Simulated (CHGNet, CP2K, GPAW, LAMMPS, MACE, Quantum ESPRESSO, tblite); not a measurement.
**Which site? A vacancy of O in glassy 67P2O5-33MgO (mol %) (80 atoms), by several methods**

Aim: compare the energies of a vacancy of O at unlike sites of glassy 67P2O5-33MgO (mol %) (80 atoms), with plane waves as the reference.

The results are calculated values.

**1. The structure**

The cell holds 80 atoms (20 P, 5 Mg and 55 O), with edges of 10.71, 10.71 and 10.71 Å. Recipe: 80 atoms (20 P, 5 Mg, 55 O) placed at random at 2.19 g/cm³, melted at 4000 K for 10 ps at fixed volume with the Morse and Coulomb pair potential with partial charges (Pedone, Malavasi, Menziani, Cormack and Segre, J. Phys. Chem. B 110, 11780 (2006)). Quenched from 4000 K to 300 K at 25 K/ps and fixed volume, held 5 ps. Then the atoms were relaxed with MACE MPA-0 medium in the fixed cell.

**2. The reference input**

Quantum ESPRESSO 7.5: Kohn-Sham DFT, PBE, SSSP efficiency 1.3.0 pseudopotentials, plane waves. Its input, pw.in, for the unchanged cell:

```
&control
  calculation = 'scf'
  pseudo_dir = './pseudo'
  outdir = './tmp'
  disk_io = 'none'
  tprnfor = .true.
  tstress = .true.
/
&system
  ibrav = 0
  nat = 80
  ntyp = 3
  ecutwfc = 60
  ecutrho = 480
  nosym = .true.
  occupations = 'smearing'
  smearing = 'fd'
  degauss = 0.003675
/
&electrons
  conv_thr = 4.0e-07
  electron_maxstep = 100
  mixing_beta = 0.4
  mixing_mode = 'plain'
  diagonalization = 'david'
/
ATOMIC_SPECIES
P 30.974 P.upf
Mg 24.305 Mg.upf
O 15.999 O.upf
CELL_PARAMETERS angstrom
10.70520 0.00000 0.00000
0.00000 10.70520 0.00000
0.00000 0.00000 10.70520
ATOMIC_POSITIONS crystal
P 0.97303 0.63591 0.68875
P 0.21046 0.62480 0.81879
P 0.60734 0.97047 0.53932
P 0.77288 0.45819 0.04620
[... 74 atom lines left out ...]
O 0.76342 0.65226 0.42245
O 0.51915 0.86554 0.56709
K_POINTS gamma
```

```console
$ OMP_NUM_THREADS=1 mpirun -np 2 pw.x -in pw.in > output.txt
```

The job ended after 5.2 min (2 MPI ranks of Arm Neoverse V1, shared host; peak memory 3.6 GiB).

It converged with an r.m.s. force component of 0.15 eV/Å and a pressure of -0.56 GPa.

**3. Programs and settings**

The levels share the cells and solve them as single points, though not every level runs every cell. CPU time is summed over a level's finished runs, on a host shared with the other runs, so it is rough; the force column is the median over cells of the r.m.s. difference of force components from the reference.

| level | basis or training data | k-points | runs finished | CPU time | peak memory (GiB) | force difference (meV/Å) |
| --- | --- | --- | --- | --- | --- | --- |
| QE, PBE | plane waves, SSSP efficiency, 60/480 Ry | Γ | 4 of 4 | 41 min | 3.6 | reference |
| CP2K double zeta, PBE | DZVP-MOLOPT-SR, GTH-PBE potentials, 1200 Ry | Γ | 3 of 3 | - | - | 248 |
| GPAW dzp, PBE | dzp orbitals, PAW, h 0.18 Å | Γ | 3 of 3 | - | - | 556 |
| tblite GFN1-xTB | tight binding with its own dispersion term | Γ | 3 of 3 | - | - | 521 |
| CHGNet r2SCAN | trained on r2SCAN plane-wave data | - | 4 of 4 | - | - | 501 |
| MACE MPA-0 medium | trained on PBE(+U) plane-wave data | - | 4 of 4 | - | - | 163 |

The reference's own r.m.s. force component runs from 150 to 179 meV/Å over these cells. MACE MPA-0 medium relaxed the atoms, so in the cells that it relaxed its own forces are small, and its entry isn't an independent test there.

**4. The sites**

Each changed cell was relaxed with MACE MPA-0 medium before the single points. Neighbours are the site's nearest atoms before the change.

| site | nearest atoms | their mean distance (Å) | atoms within 6 Å | largest move on relaxing (Å) | longest force left in the reference (eV/Å) |
| --- | --- | --- | --- | --- | --- |
| O71 | MgP | 1.87 | 61 | 1.43 | 0.45 |
| O53 | P | 1.47 | 60 | 0.37 | 0.79 |
| O39 | P2 | 1.63 | 59 | 0.73 | 0.87 |

**5. Site energies**

All changed cells hold the same atoms, so within one level their energies compare with no chemical potential. Energies in eV, less that of O71, the reference's cheapest site; the last column is the largest deviation from the reference once each row's mean is taken off.

| level | O71 | O53 | O39 | cheapest | largest deviation |
| --- | --- | --- | --- | --- | --- |
| QE, PBE | 0.00 | 1.06 | 2.06 | O71 | - |
| CP2K double zeta, PBE | 0.00 | 1.22 | 2.14 | O71 | 0.08 |
| GPAW dzp, PBE | 0.00 | 1.29 | 2.44 | O71 | 0.20 |
| tblite GFN1-xTB | 0.00 | 0.31 | 1.38 | O71 | 0.48 |
| CHGNet r2SCAN | 0.00 | 0.44 | 1.64 | O71 | 0.35 |
| MACE MPA-0 medium | 0.00 | 0.83 | 2.33 | O71 | 0.25 |

**6. What came out**

In the reference the cheapest site is O71 (MgP) and the dearest O39 (P2), 2.1 eV higher. All 5 other levels pick the same cheapest site, and all give the whole order. CP2K double zeta, PBE follows the reference most closely (0.08 eV at worst) and tblite GFN1-xTB least (0.48 eV).

The other programs at PBE deviate by 0.20 eV at most, the learned potentials by 0.25 to 0.35 eV. The reference's gap of 3.53 eV in the unchanged cell becomes 3.89 eV (O71), 2.82 eV (O53) and 3.54 eV (O39).

**Limits.** The geometries are those of MACE MPA-0 medium; forces of up to 0.87 eV/Å remain in the reference, so relaxing in DFT would lower the energies, by amounts that can differ from site to site and can change the order. For MACE MPA-0 medium alone these are relaxed energies. Defects interact with their periodic images. Atoms moved by over 1 Å in some relaxations, so part of the differences can come from the host's rearranging. The reference has no spin polarisation, so cut bonds at a vacancy can't carry moments. Only 3 of the 55 O sites are compared. Learned potentials don't solve for electrons, so the charge or spin state of a defect can't be set in them. The quench rate of 25 K/ps is many orders above laboratory rates, so the cell is likely richer in defects and strain than a real sample. The reference samples only Γ, in a cell whose shortest periodic width is 11 Å. The reference isn't exact: its cutoffs and mesh weren't converged further here, and in our tests on small cells the SSSP efficiency potentials stood apart from two norm-conserving sets for C–F bonds most, for P–O and Y–O bonds less. Where levels are smeared, the DFT runs use Fermi–Dirac occupations at 580 K (0.05 eV), and energies are free energies.

[Logs are printed without paths, hosts, clocks, repeated set-up lines and the standing remarks that a program may print on its own settings, such as how far it seeks lower states.]

[Hosts, paths, dates, database ids (printed as entryN), source tags and the programs' standing remarks are cut or masked in the printed files.]
